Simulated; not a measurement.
**The substitutional impurity Ru_Al in Al2O3 (R-3c) at charge 0**

Aim: the structure, spin and electronic states of Ru_Al in Al2O3 (R-3c) with charge 0. The model is a cell of 80 host atoms with 1 Al taken out and 1 Ru put in.

Calculated with an electronic-structure code; plane-wave PAW DFT, PBEsol; relaxation and single points of a defect supercell.

### Step 1. Set-up

The cell holds 80 atoms: 31 Al, 1 Ru and 48 O. Cell: a = 10.278 Å, b = 10.278 Å, c = 10.278 Å, α = 55.3°, β = 55.3°, γ = 55.3°. It derives from Al2O3 (space group R-3c). Nearest the centre at fractional (0.426, 0.426, 0.426): Ru2 at 0.00 Å, O49 at 1.86 Å, O20 at 1.86 Å, O26 at 1.86 Å, O47 at 1.97 Å, O25 at 1.97 Å, O18 at 1.97 Å, Al1 at 2.66 Å.

Known beforehand: the electronic dielectric constant, (3.29, 3.29, 3.26), and the static one, (9.66, 9.66, 11.75), from a response run on this crystal (DFPT, PBEsol) at that run's own cell.

The cell's shortest repeat is 9.5 Å.

Spin is on, and the cell's moment is fixed at 5 μB.

### Step 2. Relaxing the atoms, PBEsol

Random displacements of about 0.05 Å break the site symmetry at the start, so that the relaxation can reach a distorted minimum if there is one. Forces are taken at one point at (¼, ¼, ¼). The moment is locked at 5 μB to get this spin state; other moments, where tried, are runs of their own.

The input, q0_M5.relax/input.yaml:

```yaml
crystal:
  lattice:
    - [4.77330533, 2.75586912, 8.67524507]
    - [-4.77330533, 2.75586912, 8.67524507]
    - [0.0, -5.51173823, 8.67524507]
  atoms:
    - { symbol: Al, position: [0.3239766, 0.3239766, 0.3239766] }
    - { symbol: Ru, position: [0.4260234, 0.4260234, 0.4260234], spin: 5.0 }
    - { symbol: Al, position: [0.0739766, 0.0739766, 0.0739766] }
    - { symbol: Al, position: [0.1760234, 0.1760234, 0.1760234] }
    - { symbol: O, position: [0.22208415, 0.02791585, 0.375] }
    - { symbol: O, position: [0.47208415, 0.125, 0.27791585] }
    - { symbol: O, position: [0.02791585, 0.375, 0.22208415] }
    - { symbol: O, position: [0.375, 0.22208415, 0.02791585] }
    - { symbol: O, position: [0.125, 0.27791585, 0.47208415] }
    - { symbol: O, position: [0.27791585, 0.47208415, 0.125] }
    - { symbol: Al, position: [0.3239766, 0.3239766, 0.8239766] }
    - { symbol: Al, position: [0.4260234, 0.4260234, 0.9260234] }
    - { symbol: Al, position: [0.0739766, 0.0739766, 0.5739766] }
    - { symbol: Al, position: [0.1760234, 0.1760234, 0.6760234] }
    - { symbol: O, position: [0.22208415, 0.02791585, 0.875] }
    - { symbol: O, position: [0.47208415, 0.125, 0.77791585] }
    - { symbol: O, position: [0.02791585, 0.375, 0.72208415] }
    - { symbol: O, position: [0.375, 0.22208415, 0.52791585] }
    - { symbol: O, position: [0.125, 0.27791585, 0.97208415] }
    - { symbol: O, position: [0.27791585, 0.47208415, 0.625] }
    - { symbol: Al, position: [0.3239766, 0.8239766, 0.3239766] }
    - { symbol: Al, position: [0.4260234, 0.9260234, 0.4260234] }
    - { symbol: Al, position: [0.0739766, 0.5739766, 0.0739766] }
    - { symbol: Al, position: [0.1760234, 0.6760234, 0.1760234] }
    - { symbol: O, position: [0.22208415, 0.52791585, 0.375] }
    - { symbol: O, position: [0.47208415, 0.625, 0.27791585] }
    - { symbol: O, position: [0.02791585, 0.875, 0.22208415] }
    - { symbol: O, position: [0.375, 0.72208415, 0.02791585] }
    - { symbol: O, position: [0.125, 0.77791585, 0.47208415] }
    - { symbol: O, position: [0.27791585, 0.97208415, 0.125] }
    - { symbol: Al, position: [0.3239766, 0.8239766, 0.8239766] }
    - { symbol: Al, position: [0.4260234, 0.9260234, 0.9260234] }
    - { symbol: Al, position: [0.0739766, 0.5739766, 0.5739766] }
    - { symbol: Al, position: [0.1760234, 0.6760234, 0.6760234] }
    - { symbol: O, position: [0.22208415, 0.52791585, 0.875] }
    - { symbol: O, position: [0.47208415, 0.625, 0.77791585] }
    - { symbol: O, position: [0.02791585, 0.875, 0.72208415] }
    - { symbol: O, position: [0.375, 0.72208415, 0.52791585] }
    - { symbol: O, position: [0.125, 0.77791585, 0.97208415] }
    - { symbol: O, position: [0.27791585, 0.97208415, 0.625] }
    - { symbol: Al, position: [0.8239766, 0.3239766, 0.3239766] }
    - { symbol: Al, position: [0.9260234, 0.4260234, 0.4260234] }
    - { symbol: Al, position: [0.5739766, 0.0739766, 0.0739766] }
    - { symbol: Al, position: [0.6760234, 0.1760234, 0.1760234] }
    - { symbol: O, position: [0.72208415, 0.02791585, 0.375] }
    - { symbol: O, position: [0.97208415, 0.125, 0.27791585] }
    - { symbol: O, position: [0.52791585, 0.375, 0.22208415] }
    - { symbol: O, position: [0.875, 0.22208415, 0.02791585] }
    - { symbol: O, position: [0.625, 0.27791585, 0.47208415] }
    - { symbol: O, position: [0.77791585, 0.47208415, 0.125] }
    - { symbol: Al, position: [0.8239766, 0.3239766, 0.8239766] }
    - { symbol: Al, position: [0.9260234, 0.4260234, 0.9260234] }
    - { symbol: Al, position: [0.5739766, 0.0739766, 0.5739766] }
    - { symbol: Al, position: [0.6760234, 0.1760234, 0.6760234] }
    - { symbol: O, position: [0.72208415, 0.02791585, 0.875] }
    - { symbol: O, position: [0.97208415, 0.125, 0.77791585] }
    - { symbol: O, position: [0.52791585, 0.375, 0.72208415] }
    - { symbol: O, position: [0.875, 0.22208415, 0.52791585] }
    - { symbol: O, position: [0.625, 0.27791585, 0.97208415] }
    - { symbol: O, position: [0.77791585, 0.47208415, 0.625] }
    - { symbol: Al, position: [0.8239766, 0.8239766, 0.3239766] }
    - { symbol: Al, position: [0.9260234, 0.9260234, 0.4260234] }
    - { symbol: Al, position: [0.5739766, 0.5739766, 0.0739766] }
    - { symbol: Al, position: [0.6760234, 0.6760234, 0.1760234] }
    - { symbol: O, position: [0.72208415, 0.52791585, 0.375] }
    - { symbol: O, position: [0.97208415, 0.625, 0.27791585] }
    - { symbol: O, position: [0.52791585, 0.875, 0.22208415] }
    - { symbol: O, position: [0.875, 0.72208415, 0.02791585] }
    - { symbol: O, position: [0.625, 0.77791585, 0.47208415] }
    - { symbol: O, position: [0.77791585, 0.97208415, 0.125] }
    - { symbol: Al, position: [0.8239766, 0.8239766, 0.8239766] }
    - { symbol: Al, position: [0.9260234, 0.9260234, 0.9260234] }
    - { symbol: Al, position: [0.5739766, 0.5739766, 0.5739766] }
    - { symbol: Al, position: [0.6760234, 0.6760234, 0.6760234] }
    - { symbol: O, position: [0.72208415, 0.52791585, 0.875] }
    - { symbol: O, position: [0.97208415, 0.625, 0.77791585] }
    - { symbol: O, position: [0.52791585, 0.875, 0.72208415] }
    - { symbol: O, position: [0.875, 0.72208415, 0.52791585] }
    - { symbol: O, position: [0.625, 0.77791585, 0.97208415] }
    - { symbol: O, position: [0.77791585, 0.97208415, 0.625] }
  host:
    repeats: [2, 2, 2]
    atoms:
      - { symbol: Al, position: [0.6479532, 0.6479532, 0.6479532] }
      - { symbol: Al, position: [0.8520468, 0.8520468, 0.8520468] }
      # ... 8 more atoms of the perfect host
basis:
  ecutwfc: 420
  xc_grid: 2
hamiltonian:
  xc: pbesol
  pseudopotentials: { kind: paw, paw: { folder: soft_1 }, xc_functional: pbe }
kpoints:
  mp_grid: { grid: [1, 1, 1], shift: [0.25, 0.25, 0.25] }
magnetization:
  spin_polarized: true
  initial_magnetization: 5
  spin_locking: { lock_magnetization: hard }
scf:
  occupations: { method: fixed }
  max_iter: 60
output:
  forces: true
  charged_corrections:
    epsilon: [3.29, 3.29, 3.26]
    static_epsilon: [9.66, 9.66, 11.75]
    defect_position: [0.426023, 0.426023, 0.426023]
relax:
  f_tol: 0.02
  max_steps: 80
  random_displacement: { amplitude: 0.05, seed: 9178 }
checkpoint:
  write: "../q0_M5.relax.run"
  compress: false
  write_wavefunctions: true
  write_every: 100000
```

Run with:

```bash
> dft run input.yaml --threads 4 --pin off --max-ram 15073MiB --backend cpu --events-out ev --progress --plain --runs-dir out
```

Numbers of over 12 decimals in the logs are rounded to 6 here.

Output:

```text
[... repeated set-up lines and file paths are left out, and long positions are rounded to six places ...]
Engine: dft, aarch64-unknown-linux-gnu
Pseudopotentials: kind: paw
Pseudopotential: Al, paw, valence charge 3, recommended cutoff 420 eV (normal), soft_1/Al.paw
Pseudopotential: Ru, paw, valence charge 16, recommended cutoff 420 eV (normal), soft_1/Ru.paw
Pseudopotential: O, paw, valence charge 6, recommended cutoff 420 eV (normal), soft_1/O.paw
Functional definition: PBEsol
  exchange = pbesol_x
  correlation = pbesol_c
Crystal: 80 atoms, lattice volume = 684.717 Å³
Basis set: ecut = 420 eV, 13355 PW (Γ), exchange–correlation on 144×144×144 points (8 copies of the dense FFT grid, shifted against one another)
Bands: 281, of which v1, the nominal top of the filled ones, is band 199 counted from 1 (198 counted from 0)
Symmetry: 1 space group operations
k-points: 1
Non-local potential: Al, projectors of the file, l = 0: 2, l = 1: 2, l = 2: 1
Non-local potential: Ru, projectors of the file, l = 0: 3, l = 1: 2, l = 2: 2, l = 3: 1
Non-local potential: O, projectors of the file, l = 0: 2, l = 1: 2, l = 2: 1
PAW form: soft (Blöchl's): semilocal exchange-correlation on the pseudo side does not see the compensation charge
PAW frozen core: Al, regenerated for the run's functional, and the local potential with it (the file was generated under x = pbe(κ = 0.804, μ = 0.219515), c = pbe(β = 0.066725))
PAW frozen core: Ru, regenerated for the run's functional, and the local potential with it (the file was generated under x = pbe(κ = 0.804, μ = 0.219515), c = pbe(β = 0.066725))
PAW frozen core: O, regenerated for the run's functional, and the local potential with it (the file was generated under x = pbe(κ = 0.804, μ = 0.219515), c = pbe(β = 0.066725))
PAW one-centre angular grid: Al, 110 points (default); XC on 64 Gauss nodes
PAW one-centre angular grid: Ru, 590 points (default); XC on 64 Gauss nodes
PAW one-centre angular grid: O, 110 points (default); XC on 64 Gauss nodes
Initial density: superposition of atomic densities (chi_scale 0.1, normalization cell, long waves kept (reshape's long-wave potential 0.26 eV rms))
Starting moments: Σ|m| = 5 μB on 1 of 80 sites
Initial wavefunctions: pseudopotential atomic-orbital guess
Functional: x = pbesol(κ = 0.804, μ = 0.123457), c = pbesol(β = 0.046)
SCF iter   1: F=—  HF=-49133.079845 eV  |F-HF|=—  |Δ(HF+E_count)|=         —  Δρ=6.08e-2 (↑6.08e-2 ↓6.08e-2)  dr2=9.06e1  dr2_m=1.61e0  M=5.000 μB ∫|m|=5.003 μB  β_m=0.30  ethr=3.10e-3  ⟨swp⟩=5.0  Hψ=1701  notcnv=0  defer=156
preconditioner: auto → Resta (q_TF=auto, 2.491 Å⁻¹)  ε∞=3.3  [insulator: Δε(μ)=2.494 eV  Ē_g=18.267 eV  n_scr=174 (ndim 8)  ℏωp=28.0 eV  f_vac=0.000  ε∞_Penn≈3.3]
spin=Collinear: Resta preconditioning applied to the charge; magnetization (m = ρ↑ − ρ↓) channel mixes plain (no charge-response kernel on spin).
SCF iter   2: F=—  HF=-49113.918050 eV  |F-HF|=—  |Δ(HF+E_count)|=    1.92e1  Δρ=3.21e-2 (↑3.06e-2 ↓3.21e-2)  dr2=2.33e1  dr2_m=9.70e-1  M=5.000 μB ∫|m|=5.003 μB  β_m=0.44  ethr=3.10e-3  ⟨swp⟩=2.0  Hψ=952  notcnv=0  defer=160
SCF iter   3: F=—  HF=-49107.907140 eV  |F-HF|=—  |Δ(HF+E_count)|=    6.01e0  Δρ=1.31e-2 (↑1.29e-2 ↓1.31e-2)  dr2=1.97e0  dr2_m=1.82e-1  M=5.000 μB ∫|m|=5.012 μB  β_m=0.67  ethr=3.10e-3  ⟨swp⟩=2.0  Hψ=807  notcnv=0  defer=160
SCF iter   4: F=—  HF=-49107.623163 eV  |F-HF|=—  |Δ(HF+E_count)|=   2.84e-1  Δρ=2.48e-3 (↑1.87e-3 ↓2.48e-3)  dr2=1.41e-1  dr2_m=3.11e-3  M=5.000 μB ∫|m|=5.032 μB  β_m=0.60  ethr=4.95e-4  ⟨swp⟩=2.0  Hψ=792  notcnv=0  defer=158
SCF iter   5: F=—  HF=-49107.601892 eV  |F-HF|=—  |Δ(HF+E_count)|=   2.13e-2  Δρ=6.26e-4 (↑5.97e-4 ↓6.26e-4)  dr2=5.51e-3  dr2_m=2.72e-4  M=5.000 μB ∫|m|=5.028 μB  β_m=0.72  ethr=3.55e-5  ⟨swp⟩=2.5  Hψ=815  notcnv=0  defer=161
SCF iter   6: F=—  HF=-49107.605714 eV  |F-HF|=—  |Δ(HF+E_count)|=   3.82e-3  Δρ=2.88e-4 (↑2.69e-4 ↓2.88e-4)  dr2=1.38e-3  dr2_m=3.08e-5  M=5.000 μB ∫|m|=5.029 μB  β_m=0.73  ethr=1.39e-6  ⟨swp⟩=2.0  Hψ=918  notcnv=0  defer=161
SCF iter   7: F=—  HF=-49107.606151 eV  |F-HF|=—  |Δ(HF+E_count)|=   4.38e-4  Δρ=8.10e-5 (↑8.10e-5 ↓7.85e-5)  dr2=1.38e-4  dr2_m=2.61e-6  M=5.000 μB ∫|m|=5.029 μB  β_m=0.74  ethr=3.48e-7  ⟨swp⟩=2.0  Hψ=784  notcnv=0  defer=161
SCF iter   8: F=—  HF=-49107.606184 eV  |F-HF|=—  |Δ(HF+E_count)|=   3.28e-5  Δρ=2.36e-5 (↑2.27e-5 ↓2.36e-5)  dr2=1.47e-5  dr2_m=7.17e-8  M=5.000 μB ∫|m|=5.029 μB  β_m=0.85  ethr=3.48e-8  ⟨swp⟩=2.0  Hψ=790  notcnv=0  defer=161
SCF iter   9: F=-49107.606185 eV  HF=-49107.606190 eV  |F-HF|=4.93e-6  |Δ(HF+E_count)|=   5.95e-6  Δρ=1.88e-5 (↑1.86e-5 ↓1.88e-5)  dr2=6.83e-6  dr2_m=2.03e-8  M=5.000 μB ∫|m|=5.029 μB  ethr=2.52e-9  ⟨swp⟩=3.5  Hψ=1319  notcnv=0
SCF 1 converged in 9 iterations: F = -49107.606185 eV  dr2 = 6.83e-6
  greatest PAW one-centre occupation: 1.001 electrons in one spin orbital (limit 2), on the Ru atom at site 1 (counted from 0), in its partial waves of l = 1
relax step   1: F+E_penalty+E_count = -49107.60618496 eV  Δ(F+E_penalty+E_count) = +0.000e0 eV  max|allowed force component| = 6.688e0 eV/Å  Δτ_max = 0.0000 Å  (9 SCF iters, dr2 threshold 1.00e-5 eV, accepted)
[... the SCF cycles and remarks between the steps are left out from here to the last step ...]
relax step   2: F+E_penalty+E_count = -49111.24317287 eV  Δ(F+E_penalty+E_count) = -3.637e0 eV  max|allowed force component| = 2.001e0 eV/Å  Δτ_max = 0.1513 Å  (6 SCF iters, dr2 threshold 1.00e-4 eV, accepted)
relax step   3: F+E_penalty+E_count = -49112.60933948 eV  Δ(F+E_penalty+E_count) = -1.366e0 eV  max|allowed force component| = 6.316e-1 eV/Å  Δτ_max = 0.2000 Å  (6 SCF iters, dr2 threshold 1.00e-4 eV, accepted)
relax step   4: F+E_penalty+E_count = -49112.60033131 eV  Δ(F+E_penalty+E_count) = +9.008e-3 eV  max|allowed force component| = 8.355e-1 eV/Å  Δτ_max = 0.1799 Å  (6 SCF iters, dr2 threshold 3.57e-5 eV, rejected (line search))
relax step   5: F+E_penalty+E_count = -49112.65110469 eV  Δ(F+E_penalty+E_count) = -4.177e-2 eV  max|allowed force component| = 2.330e-2 eV/Å  Δτ_max = 0.0717 Å  (8 SCF iters, accepted)
SCF iter   1: F=—  HF=-49112.650768 eV  |F-HF|=—  |Δ(HF+E_count)|=         —  Δρ=2.54e-4 (↑1.44e-4 ↓2.54e-4)  dr2=1.70e-4  dr2_m=2.06e-4  M=5.000 μB ∫|m|=5.035 μB  β_m=0.30  ethr=6.87e-7  ⟨swp⟩=4.5  Hψ=1102  notcnv=0  defer=161
SCF iter   2: F=—  HF=-49112.650791 eV  |F-HF|=—  |Δ(HF+E_count)|=   2.33e-5  Δρ=1.76e-4 (↑1.10e-4 ↓1.76e-4)  dr2=7.47e-5  dr2_m=1.09e-4  M=5.000 μB ∫|m|=5.035 μB  β_m=0.64  ethr=4.27e-8  ⟨swp⟩=2.0  Hψ=780  notcnv=0  defer=157
SCF iter   3: F=—  HF=-49112.651324 eV  |F-HF|=—  |Δ(HF+E_count)|=   5.33e-4  Δρ=1.79e-5 (↑1.79e-5 ↓1.58e-5)  dr2=3.16e-6  dr2_m=6.45e-7  M=5.000 μB ∫|m|=5.035 μB  β_m=0.64  ethr=1.88e-8  ⟨swp⟩=2.5  Hψ=806  notcnv=0  defer=156
SCF iter   4: F=—  HF=-49112.651323 eV  |F-HF|=—  |Δ(HF+E_count)|=   2.69e-7  Δρ=5.09e-6 (↑5.09e-6 ↓4.85e-6)  dr2=3.88e-7  dr2_m=3.27e-8  M=5.000 μB ∫|m|=5.035 μB  β_m=0.68  ethr=7.97e-10  ⟨swp⟩=2.0  Hψ=802  notcnv=0  defer=156
SCF iter   5: F=-49112.651323 eV  HF=-49112.651323 eV  |F-HF|=1.14e-8  |Δ(HF+E_count)|=   4.15e-8  Δρ=1.29e-6 (↑1.19e-6 ↓1.29e-6)  dr2=3.40e-8  dr2_m=9.60e-10  M=5.000 μB ∫|m|=5.035 μB  ethr=2.52e-11  ⟨swp⟩=4.0  Hψ=1390  notcnv=0
SCF 6 converged in 5 iterations: F = -49112.651323 eV  dr2 = 3.40e-8
relax step   6: F+E_penalty+E_count = -49112.65132328 eV  Δ(F+E_penalty+E_count) = -2.186e-4 eV  max|allowed force component| = 3.146e-3 eV/Å  Δτ_max = 0.0041 Å  (5 SCF iters, accepted)
NSCF: frozen V_eff on 1 k-points
the band table was solved once a step of the walk had ended and its energy, with any forces and stress, was formed, with the checks that follow a solve (2881 applications of the Hamiltonian). They found nothing against the state; [...]
SCF converged after 5 iterations
Magnetization: 5.0000 μB (201.0000 up, 196.0000 down)
Absolute magnetization: 5.0362 μB (∫|ρ↑−ρ↓|, with the PAW one-centre terms)
Spin contamination: 0.0037 ħ² per cell (⟨S²⟩ above its minimum at these occupations)
Per-site moments (μB) at R_I (Å): [(-0.000186504, 0.778350), (2.707358, 0.821064), (6.672906400253098e-5, 0.767354), [... 77 left out ...]
Free energy (F): -49112.651323 eV
Harris-Foulkes:  -49112.651323 eV  (|F-HF|=1.14e-8)
Internal energy: -49112.651323 eV  (E = F + TS)
E sigma→0 (E₀):  -49112.651323 eV
Fermi energy:    10.422538 (↑ 10.480159, ↓ 7.820180) eV
--- Per-component energies (eV) ---
  E_band       = 275.798218
  E_kinetic    = 9534.363128
  E_local      = -18035.371758  (includes V_loc(G=0)·N_el)
  E_nonlocal   = 3242.589239
  E_hartree    = 6823.051242
  E_xc         = -4810.116383
  E_vxc        = -5597.318096  (∫ρ·V_xc dr)
  E_paw        = -25166.931658  (= ΣΔE_a)
  E_vpaw       = -2514.600417  (= ΣTr[D̂ρ^β])
  E_aug_tail   = 0.038964  (compensation charges beyond the density's cutoff)
  E_ewald      = -20702.814524
  E_core_change = 2.540427  (= ΣΔE_core)
  E_smearing   = -0.000000  (= −TS)
  E_closure    = -0.000000  (closes the sum)
  Σ components = -49112.651323   (vs F -49112.651323, Δ=0.00e0)
--- Forces (eV/Å), atoms counted from 1 ---
  atom   1  Al     0.00032344     0.00019739     0.00261980
  atom   2  Ru    -0.00012901    -0.00017406     0.00033539
  [... 15 atoms left out ...]
  atom  18  O      0.00024476    -0.00008031     0.00016195
  [... 1 atom left out ...]
  atom  20  O      0.00237742     0.00296544    -0.00017466
  [... 4 atoms left out ...]
  atom  25  O     -0.00013342    -0.00019964    -0.00025394
  atom  26  O      0.00125865    -0.00262651    -0.00020732
  [... 20 atoms left out ...]
  atom  47  O      0.00032138    -0.00022080     0.00021972
  [... 1 atom left out ...]
  atom  49  O     -0.00314569     0.00026708    -0.00097128
  [... 3 atoms left out ...]
  atom  53  Al     0.00001780    -0.00112252    -0.00054283
  [... 9 atoms left out ...]
  atom  63  Al     0.00052799     0.00039833    -0.00015605
  [... 17 atoms left out ...]
  max |Σ_I F_I| component: 2.05e-5 eV/Å
--- Band table (eV) ---
  k-point 0 ↑: bands = ["-64.8806", "-34.9874", "-34.9819", "-34.9819", [... 273 left out ...] "20.9526", "20.9784", "21.0196", "21.0380"]
  k-point 0 ↓: bands = ["-62.1702", "-32.1592", "-32.1592", "-32.1448", [... 273 left out ...] "20.9697", "21.0391", "21.0667", "21.1016"]
--- Relaxed structure (6 steps of the walk, 5 accepted, 0 SCFs on fresh bases) ---
  F+E_penalty+E_count = -49112.65132328 eV   max|allowed force component| = 3.146e-3 eV/Å
  atoms:
    - { symbol: Al, position: [0.326911, 0.326791, 0.326013] }
    - { symbol: Ru, position: [0.439043, 0.438911, 0.438140] }
    [... 15 atoms left out ...]
    - { symbol: O, position: [0.377662, 0.210387, 0.529076] }
    [... 1 atom left out ...]
    - { symbol: O, position: [0.252226, 0.471764, 0.652854] }
    [... 4 atoms left out ...]
    - { symbol: O, position: [0.210515, 0.529854, 0.376758] }
    - { symbol: O, position: [0.471890, 0.653625, 0.251332] }
    [... 20 atoms left out ...]
    - { symbol: O, position: [0.529976, 0.377540, 0.209606] }
    [... 1 atom left out ...]
    - { symbol: O, position: [0.653759, 0.252103, 0.470991] }
    [... 3 atoms left out ...]
    - { symbol: Al, position: [0.575925, 0.068940, 0.573946] }
    [... 9 atoms left out ...]
    - { symbol: Al, position: [0.574848, 0.575798, 0.068163] }
    [... 17 atoms left out ...]
```

Wall time 88 s (4 threads of Arm Neoverse V2, shared host); peak memory 2.4 GiB; 5.7 min of CPU time.

The steps of the relaxation:

```tsv
step	energy less that of the first step (eV)	largest force component (eV/Å)
1	0.0000	6.6884
2	-3.6370	2.0010
3	-5.0032	0.6316
4	-4.9941	0.8355
5	-5.0449	0.0233
6	-5.0451	0.0031
```

Relaxation step 4 was tried and not accepted.

The atoms that moved most (Å, from the sites as typed, ahead of the random displacement, the mean shift of all atoms taken out):

```tsv
atom	dx	dy	dz	length
Ru2	0.000	0.000	0.327	0.327
O20	-0.122	-0.230	0.013	0.260
O49	0.260	0.010	0.013	0.260
O26	-0.138	0.220	0.013	0.260
O47	-0.003	0.077	-0.071	0.105
O18	0.068	-0.036	-0.071	0.105
O25	-0.065	-0.041	-0.071	0.105
Al41	0.046	0.046	0.028	0.071
```

The largest force component ends at 0.0031 eV/Å, within the tolerance of 0.02 eV/Å. The energy fell by 5.05 eV, counted from the randomly displaced start.

Neighbours of Ru2 at the end:

```tsv
atom	distance (Å)
O26	1.990
O49	1.990
O20	1.991
O18	2.304
O25	2.304
O47	2.304
Al53	2.916
Al33	2.916
Al63	2.916
Al1	2.918
```

(Continued in part 2 of 2.)

[Logs are printed without paths, hosts, clocks, repeated set-up lines and the standing remarks that a program may print on its own settings, such as how far it seeks lower states.]

[Hosts, paths, dates, database ids (printed as entryN), source tags and the programs' standing remarks are cut or masked in the printed files.]

[A defect's name tells the site on which it was built; relaxed atoms can leave that site.]

[For some hosts the program warned that the k-mesh of the response run may be too coarse for force constants and the static dielectric constant; such warnings are not shown here.]
